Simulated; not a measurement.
## SnS, mode at q = (0, -0.5, -0.5) of 120.4i cm⁻¹, pattern of space group no. 4: energy from the parent against largest atomic shift, fitted and tested on a withheld row

System: SnS, mode at q = (0, -0.5, -0.5) of 120.4i cm⁻¹, pattern of space group no. 4, 2 Sn and 2 S in the cell. Cell as run: a = 4.539, b = 4.539, c = 6.419 Å, angles 90.0, 90.0, 90.0°, 4 atoms. From the study “SnS (F-43m): following an unstable mode”.

Method: DFT PBEsol, scalar-relativistic, plane waves, PAW; PAW set soft_1. Settings shared by all rows: cutoff 420 eV, Methfessel-Paxton occupations, smearing width 0.2 eV. Each path keeps the symmetry of its pattern, so a lower phase may lie along a pattern not tried. Spin-orbit coupling is left out, which can matter for the heavy elements here. A phonon run warned that its eigensolver left some bands unconverged in a pass.

The table, with one value held back:

```
largest atomic shift (Å)  energy from the parent (meV/atom)
                       0                               0.00
                    0.04                              -0.68
                    0.08                              -2.66
                    0.14                              -7.56
                    0.22                             -15.71
                    0.32                                  ?
                    0.45                             -20.12
                     0.6                              19.07
```

Choose a law, fit it, and give the withheld energy from the parent (largest atomic shift = 0.32 Å).

**Law.** Measured from the parent, where it is zero, the energy is expanded in even powers of the amplitude, as for a mode whose two signs are alike. In symbols, E = c2 u² + c4 u⁴ + c6 u⁶, with energy from the parent in meV/atom.

**Fit.** Least squares on 6 rows gives c2 = -414.039, c4 = 1884.51 and c6 = -1631.3.

```
largest atomic shift (Å)  computed      fit  computed − fit
                    0.04     -0.68   -0.658          -0.022
                    0.08     -2.66   -2.573          -0.087
                    0.14     -7.56   -7.403          -0.157
                    0.22    -15.71  -15.810           0.100
                    0.45    -20.12  -20.112          -0.008
                     0.6     19.07   19.069           0.001
```

The quadratic term is negative, so the parent is unstable along this mode; the fit's minimum lies at u = 0.364 Å, 25.6 meV/atom down.

**Prediction.** At largest atomic shift = 0.32 Å the law predicts -24.389 meV/atom. The computed value is -23.54 meV/atom, 0.849 above the prediction (3.5 % of it). The row lies between fitted rows, so this is an interpolation. The miss is 10 times the rms residual of the fit, 0.084.

So the prediction fails: the law follows the fitted rows but not this one.

Measured cost of this study's runs, whether or not they are used above (PBEsol, SnS, cutoff 420 eV), all on 4 threads of AMD EPYC 9B45 (Zen 5), shared host:

| run | atoms | k-mesh | q-mesh | runs | wall time |
| --- | --- | --- | --- | --- | --- |
| SCF | 2 | 6×6×6 | – | 1 | 1 s |
| cell relaxation | 2 | 10×10×10 | – | 2 | 0.77 to 1.9 s each |
| cell relaxation | 2 | 12×12×12 | – | 2 | 1.8 to 1.9 s each |
| DFPT phonons | 2 | 12×12×12 | – | 1 | 4.3 s |
| DFPT phonons | 2 | 12×12×12 | 4×4×4 | 3 | 99 s to 1.9 min each |
| SCF | 2 | 12×12×12 | – | 2 | 0.65 to 0.68 s each |
| SCF | 4 | 10×10×8 | – | 24 | 2.4 to 7.6 s each |
| cell relaxation | 4 | 10×10×8 | – | 2 | 74 s each |
| DFPT phonons and Raman tensors | 2 | 10×10×10 | – | 1 | 1.9 min |
| cell relaxation | 4 | 12×12×6 | – | 1 | 3.6 s |
| DFPT phonons | 4 | 12×12×6 | – | 1 | 22 s |

[Logs are printed without paths, hosts, clocks, repeated set-up lines and the standing remarks that a program may print on its own settings, such as how far it seeks lower states.]

[Hosts, paths, dates, database ids (printed as entryN), source tags and the programs' standing remarks are cut or masked in the printed files.]
